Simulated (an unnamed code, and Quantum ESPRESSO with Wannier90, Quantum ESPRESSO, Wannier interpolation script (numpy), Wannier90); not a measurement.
## TiRh: Hall conductivities by two programs

The same cell of TiRh goes through two programs. Which numbers are robust?

Method: PBE, plane waves, spinors with spin–orbit coupling; Wannier interpolation, in the unnamed code, and Quantum ESPRESSO with Wannier90.

This is a report of a sequence of runs, with most program output left out.

## Step 1: The starting structure

It takes space group P4/mmm (No. 123, tetragonal). The conventional cell has a = 2.988 Å, b = 2.988 Å, c = 3.350 Å, α = 90.00°, β = 90.00°, γ = 90.00°. Ti has 8 Rh at 2.70 Å and 4 Ti at 2.99 Å nearest. Nearest to Rh lie 8 Ti at 2.70 Å and 4 Rh at 2.99 Å. Farther neighbours are not listed.

Structure file:

```cif
data_structure
_symmetry_space_group_name_H-M 'P 1'
_symmetry_Int_Tables_number 1
_cell_length_a 2.9880
_cell_length_b 2.9880
_cell_length_c 3.3500
_cell_angle_alpha 90.000
_cell_angle_beta 90.000
_cell_angle_gamma 90.000
_cell_volume 29.91
loop_
_atom_site_label
_atom_site_type_symbol
_atom_site_fract_x
_atom_site_fract_y
_atom_site_fract_z
_atom_site_occupancy
Ti1 Ti 0.50000 0.50000 0.50000 1
Rh2 Rh 0.00000 0.00000 0.00000 1
```

The cell is taken from the Crystallography Open Database. 

## Step 2: Self-consistent run, the unnamed code

Without spin–orbit coupling the spin Hall conductivity of a non-magnetic crystal vanishes, so the run uses two-component states. It also sets the energy scale for the windows of the Wannier step. A path through the zone is solved too, as a test for the model.

The input, input.yaml:

```yaml
crystal:
  lattice:
    - [2.988, 0.0, 0.0]
    - [0.0, 2.988, 0.0]
    - [0.0, 0.0, 3.35]
  atoms:
    - { symbol: Ti, position: [0.5, 0.5, 0.5] }
    - { symbol: Rh, position: [0.0, 0.0, 0.0] }
kpoints:
  mp_grid: { grid: [7, 7, 6] }
  band_path:
    path:
      - [0.0, 0.0, 0.0]
      - [0.0, 0.5, 0.0]
      - [0.5, 0.5, 0.0]
      - [0.0, 0.0, 0.0]
      - [0.0, 0.0, 0.5]
      - [0.0, 0.5, 0.5]
    npoints: 15
scf:
  occupations: { method: fermi_dirac, width: 0.05 }
  n_extra_bands: 25
  max_iter: 120
hamiltonian:
  xc: pbe
magnetization:
  noncollinear: true
  spin_orbit: true
output:
  write_bands: true
  eigenvalues: true
checkpoint:
  write: ck
```

Started as:

```console
dft run input.yaml --threads 2 --pin off --max-ram 6144MiB --backend cpu --events-out ev --progress --plain --runs-dir out
```

It took 17 s on 2 threads of Arm Neoverse V1, shared host; peak memory 0.47 GiB; 34 s of CPU time.

Read from the output:

```yaml
fermi_energy: 18.51 eV
```

The run, held to time reversal, converged; its Fermi energy lies at 18.51 eV on this program's zero.

## Step 3: Wannier functions

The dense sums are done on a tight-binding model made from this coarse mesh. The frozen window covers the Fermi energy, where the model has to be best; the outer window reaches high to give the trial orbitals states to project on.

Trial orbitals: Ti 4s, Ti 4p, Ti 3d, Rh 5s, Rh 5p and Rh 4d (36 spinor functions). The windows are counted from the Fermi energy of the run before: outer to 41.0 eV above it, frozen to 3.0 eV.

input.yaml, the sections that differ from step 2:

```yaml
kpoints:
  mp_grid: { grid: [7, 7, 6] }
checkpoint:
  read: ck
output:
  wannier:
    kmesh: [5, 5, 4]
    projections:
      - { species: Ti, l: s, shell: 4 }
      - { species: Ti, l: p, shell: 4 }
      - { species: Ti, l: d, shell: 3 }
      - { species: Rh, l: s, shell: 5 }
      - { species: Rh, l: p, shell: 5 }
      - { species: Rh, l: d, shell: 4 }
    seedname: w
    disentanglement:
      window: [10.91, 59.5]
      frozen_window: [10.91, 21.51]
      conv_tol: 1.0e-07
      mix: 1.0
    minimise: true
    conv_tol: 1.0e-05
    max_iter: 1500
    write_tb: true
# crystal, scf, hamiltonian, magnetization: as in step 2
```

Elapsed: 66 s, on 2 threads; peak memory 0.83 GiB; 2 min of CPU time.

This step gave:

* gauge-invariant spread: 27.91 Å²
* total spread: 33.87 Å²
* line searches of the spread: 35
* subspace iterations: 110
* mean miss of frozen states between mesh points: 0.003069 eV

The run warns that some states missed the solver's threshold; the test on the path below shows whether that reached the model.

## Step 4: Sums over the zone

The spin Berry curvature peaks sharply where spin–orbit coupling splits states near the Fermi energy, so the sum is repeated on finer meshes, and a temperature smooths the occupation step.

A script picks the subspace from the projections, lowers the spread by a short descent, and takes spin and orbital operators from the orthonormalised projections. Pairs of states closer than 0.02 eV are damped in the spin and orbital sums (the key broadening serves the optics alone). Meshes are rounded to multiples of the Wannier mesh, and the results are averaged over the point group, which imposes its zeros and equalities. The tops of the windows are set anew from the energies on the Wannier mesh. The key l_leaves_out drops the listed p shells from the orbital operator. 

The input, berry.in:

```
seed = w
model = projections
fermi_energy = 18.51391
temperature = 300
threads = 2
electrons = 13
meshes = 20 20 16  40 40 32  60 60 48
reduce_mesh = true
outer_window = 10.91 59.18
frozen_window = 10.91 21.51
subspace_iterations = 15
spread_steps = 150
start = atomic
l_leaves_out = 2 5  # p shells of the metals
broadening = 0.2
bands_file = bands.tsv
path = 0 0 0  0 0.5 0  0.5 0.5 0  0 0 0  0 0 0.5  0 0.5 0.5
check_window = 1.5
```

Started as:

```console
python berry.py berry.in
```

The job ended after 87 s (2 threads; peak memory 0.43 GiB; 2.6 min of CPU time).

The model follows the run's bands within 1.5 eV of the Fermi energy to 23 meV r.m.s. and 184 meV at worst, inside the 50 and 400 meV that were set as limits.

On the meshes from coarse to fine the spin Hall component z:xy at 300 K reads 115, 187 and 154 (hbar/e) S/cm. The last step changes it by about 21 %, so the sum is not converged.

T = 300 K, mesh [60, 60, 48]. Spin Hall conductivity against shift of the Fermi energy, zero at the neutral filling; values in (hbar/e) S/cm:

| shift of the Fermi energy (eV) | z:xy | x:yz | y:zx |
| --- | --- | --- | --- |
| -1.50 | -9.2 | 118 | 124 |
| -1.40 | 8.9 | 130 | 137 |
| -1.30 | 15.3 | 165 | 173 |
| -1.20 | 17.1 | 248 | 257 |
| -1.10 | 26 | 320 | 330 |
| -1.00 | 27.7 | 592 | 598 |
| -0.90 | 21.9 | 188 | 190 |
| -0.80 | 31 | 119 | 121 |
| -0.65 | 95 | 173 | 169 |
| -0.55 | 89.7 | 156 | 151 |
| -0.45 | 79 | 142 | 139 |
| -0.35 | 73.2 | 110 | 124 |
| -0.25 | 53.5 | 91.7 | 115 |
| -0.15 | 56.7 | 89.1 | 119 |
| -0.05 | 105 | 94.8 | 131 |
| 0.00 | 154 | 109 | 153 |
| 0.05 | 220 | 73.5 | 127 |
| 0.15 | 170 | -139 | -85 |
| 0.25 | 77.3 | -115 | -70.4 |
| 0.35 | 244 | -29 | 4.4 |
| 0.45 | 296 | 0 | 30.5 |
| 0.55 | 311 | 9.9 | 36.6 |
| 0.65 | 353 | 120 | 119 |
| 0.80 | 500 | -110 | -55.8 |
| 0.90 | 304 | -72.7 | -26.9 |
| 1.00 | 193 | 102 | 126 |
| 1.10 | 147 | 217 | 245 |
| 1.20 | 107 | 192 | 240 |
| 1.30 | 145 | 114 | 141 |
| 1.40 | 72.7 | 116 | 120 |
| 1.50 | 80.7 | 120 | 120 |

## Step 5: Self-consistent run, Quantum ESPRESSO

The second program starts from the same cell.

The input, scf.in:

```
&control
  calculation = 'scf', prefix = 'w', outdir = './tmp', pseudo_dir = './pseudo'
/
&system
  ibrav = 0, nat = 2, ntyp = 2
  ecutwfc = 75
  occupations = 'smearing', smearing = 'fd', degauss = 0.003675
  nbnd = 55
  noncolin = .true., lspinorb = .true.
/
&electrons
  conv_thr = 1e-09, mixing_beta = 0.4, mixing_mode = 'plain', electron_maxstep = 100
/
CELL_PARAMETERS angstrom
 2.98800000 0.00000000 0.00000000
 0.00000000 2.98800000 0.00000000
 0.00000000 0.00000000 3.35000000
ATOMIC_SPECIES
 Ti 1.0 Ti.upf
 Rh 1.0 Rh.upf
ATOMIC_POSITIONS crystal
 Ti 0.50000000 0.50000000 0.50000000
 Rh 0.00000000 0.00000000 0.00000000
K_POINTS automatic
 7 7 6 0 0 0
```

Started as:

```console
OMP_NUM_THREADS=1 mpirun -n 2 pw.x -nk 2 -in scf.in > scf.out
```

Numbers from this step:

| Quantity | Value |
| --- | --- |
| Fermi energy | 18.67 eV |

The run, held to time reversal, converged; its Fermi energy lies at 18.67 eV on this program's zero.

## Step 6: States on the Wannier mesh

This interface needs every point of a uniform mesh, without symmetry, and many empty states for the outer window.

The input, nscf.in:

```
&control
  calculation = 'nscf', prefix = 'w', outdir = './tmp', pseudo_dir = './pseudo', verbosity = 'low'
/
&system
  ibrav = 0, nat = 2, ntyp = 2
  ecutwfc = 75
  occupations = 'smearing', smearing = 'fd', degauss = 0.003675
  nbnd = 90
  noncolin = .true., lspinorb = .true.
  nosym = .true., noinv = .true.
/
&electrons
  conv_thr = 1e-09, mixing_beta = 0.4, mixing_mode = 'plain', electron_maxstep = 100, diago_full_acc = .true.
/
CELL_PARAMETERS angstrom
 2.98800000 0.00000000 0.00000000
 0.00000000 2.98800000 0.00000000
 0.00000000 0.00000000 3.35000000
ATOMIC_SPECIES
 Ti 1.0 Ti.upf
 Rh 1.0 Rh.upf
ATOMIC_POSITIONS crystal
 Ti 0.50000000 0.50000000 0.50000000
 Rh 0.00000000 0.00000000 0.00000000
K_POINTS crystal
100
 0.0000000000 0.0000000000 0.0000000000 0.01000000
 0.0000000000 0.0000000000 0.2500000000 0.01000000
 0.0000000000 0.0000000000 0.5000000000 0.01000000
 ... (the rest of the uniform mesh)
```

Started as:

```console
OMP_NUM_THREADS=1 mpirun -n 2 pw.x -nk 2 -in nscf.in > nscf.out
```

## Step 7: The interface to Wannier90

Overlaps between neighbouring points give spreads and the position operator; the spin matrices serve the spin current.

The input, pw2wan.in:

```
&inputpp
  outdir = './tmp', prefix = 'w', seedname = 'w'
  write_mmn = .true., write_amn = .true., write_spn = .true., spn_formatted = .true.
/
```

Started as:

```console
OMP_NUM_THREADS=1 mpirun -n 2 pw2wannier90.x -in pw2wan.in > pw2wannier90.out
```

## Step 8: Wannier90

The subspace is chosen for smoothness across the zone with the frozen states kept; with no localisation steps the functions are the projections of the trial orbitals on that subspace.

The input, w.win:

```
num_wann = 36
num_bands = 74
exclude_bands = 1-16
dis_win_max = 62.54
dis_froz_max = 21.67
dis_num_iter = 100
dis_conv_tol = 1e-7
dis_mix_ratio = 0.8
num_iter = 0
conv_tol = 1e-6
conv_window = 4
num_print_cycles = 50
guiding_centres = true
spinors = true
spn_formatted = true
write_u_matrices = true
begin projections
f=0.500000,0.500000,0.500000:s;p;d
f=0.000000,0.000000,0.000000:s;p;d
end projections
begin unit_cell_cart
ang
 2.98800000 0.00000000 0.00000000
 0.00000000 2.98800000 0.00000000
 0.00000000 0.00000000 3.35000000
end unit_cell_cart
begin atoms_frac
Ti 0.50000000 0.50000000 0.50000000
Rh 0.00000000 0.00000000 0.00000000
end atoms_frac
mp_grid = 5 5 4
begin kpoints
 0.0000000000 0.0000000000 0.0000000000
 0.0000000000 0.0000000000 0.2500000000
 0.0000000000 0.0000000000 0.5000000000
 ... (the rest of the uniform mesh)
end kpoints
```

Started as:

```console
OMP_NUM_THREADS=1 mpirun -n 2 wannier90.x w > wannier90.out
```

This step gave:

* gauge-invariant spread: 27.08 Å²
* diagonal spread: 3.77e-5 Å²
* off-diagonal spread: 19.56 Å²
* total spread: 46.64 Å²

Interpolated by postw90 (geninterp) along a path through the zone, the model misses the run's bands near the Fermi energy by 18 meV r.m.s. (87 meV at most).

## Step 9: Berry-phase sums

The same sums are made on Wannier90's model.

A script takes Wannier90's subspace and gauge as they are, with no iterations of its own, and reads the exact spin matrices. Pairs of states closer than 0.02 eV are damped in the spin and orbital sums (the key broadening serves the optics alone). Meshes are rounded to multiples of the Wannier mesh, and the results are averaged over the point group, which imposes its zeros and equalities. 

The input, berry.in:

```
seed = w
model = wannier90
reduce_mesh = true
fermi_energy = 18.66722
temperature = 300
threads = 2
electrons = 13
meshes = 20 20 16  40 40 32  60 60 48
outer_window = 11.0 62.54
frozen_window = 11.0 21.67
broadening = 0.05
```

Started as:

```console
python berry.py berry.in
```

It took 70 s on 2 threads; peak memory 0.45 GiB.

The model follows the run's bands within 1.5 eV of the Fermi energy to 18 meV r.m.s. and 87 meV at worst, inside the 50 and 400 meV that were set as limits.

On the meshes from coarse to fine the spin Hall component z:xy at 300 K reads 107, 156 and 137 (hbar/e) S/cm. The last step changes it by about 14 %, so the sum is not converged.

## Step 10: The two chains compared

Potentials: PAW in the unnamed code, norm-conserving in Quantum ESPRESSO. Cutoffs 420 and 1020.4 eV, self-consistent meshes 7×7×6 and 7×7×6, smearing 0.05 and 0.05 eV.

| quantity | unnamed code | Quantum ESPRESSO |
| --- | --- | --- |
| spin Hall conductivity ((hbar/e) S/cm) | 154 | 137 |
| miss along the path near the Fermi energy, r.m.s. (eV) | 0.02271 | 0.018 |

The runs together, line x:yz. The spin Hall conductivity, x:yz by shift of the Fermi energy, zero at the neutral filling; values in (hbar/e) S/cm:

| shift of the Fermi energy (eV) | unnamed code | Quantum ESPRESSO |
| --- | --- | --- |
| -1.50 | 118 | 118 |
| -1.35 | 144 | 142 |
| -1.20 | 248 | 258 |
| -1.05 | 572 | 506 |
| -0.95 | 329 | 350 |
| -0.80 | 119 | 115 |
| -0.65 | 173 | 165 |
| -0.50 | 149 | 144 |
| -0.35 | 110 | 110 |
| -0.20 | 88.8 | 90.3 |
| -0.05 | 94.8 | 107 |
| 0.00 | 109 | 122 |
| 0.05 | 73.5 | 80.3 |
| 0.20 | -145 | -146 |
| 0.35 | -29 | -46 |
| 0.50 | -26 | -8.3 |
| 0.65 | 120 | 122 |
| 0.80 | -110 | -95.6 |
| 0.95 | 5.6 | -1 |
| 1.05 | 194 | 188 |
| 1.20 | 192 | 184 |
| 1.35 | 97.8 | 53.5 |
| 1.50 | 120 | 112 |

## Step 11: Results

| Item | Value |
| --- | --- |
| spin Hall conductivity, the unnamed code | 154 (hbar/e) S/cm |
| spin Hall conductivity, Quantum ESPRESSO | 137 (hbar/e) S/cm |

**Reading.** The spin Hall conductivities, 154 and 137, differ by 11 % of the larger, which lies inside the last mesh step of the sums (32), so no difference between the programs is shown. In doubt for the unnamed code: the spin Hall value (not converged in the mesh; on the coarsest mesh the averaging over the point group removed a part that isn't small against it). In doubt for Quantum ESPRESSO: the spin Hall value (not converged in the mesh; on the coarsest mesh the averaging over the point group removed a part that isn't small against it). Over the scan the two curves (x:yz) lie furthest apart at a shift of -1.05 eV (572 against 506), which is 11 % of the larger curve's peak; it is a single point of the scan and may be an artefact of the mesh. Both models are summed by one script on like meshes, so this tests the states and the Wannier functions, not the sum. The spin operators differ too: projected for the unnamed code, exact for Quantum ESPRESSO. postw90, at 0 K, on coarse meshes and at the typed Fermi energy, gives a spin Hall component z:xy of 158 on 15×15×12; sums at 0 K on such meshes scatter, so these are rough checks. Only the intrinsic part is computed; wherever there are carriers, scattering adds side-jump and skew parts of either sign.

[Logs and program files are shortened in this print: banners, set-up blocks, solver, clock and traceback lines can be left out without a mark of their own.]

[Logs are printed without paths, hosts, clocks, repeated set-up lines and the standing remarks that a program may print on its own settings, such as how far it seeks lower states.]

[Hosts, paths, dates, database ids (printed as entryN), source tags and the programs' standing remarks are cut or masked in the printed files.]

[Where a cell is said to come from a database of computed structures, the database is the Materials Project.]

[Lattice constants of own cells that a recipe calls measured were typed without a cited source.]

[This study's Quantum ESPRESSO runs used version 7.5.]
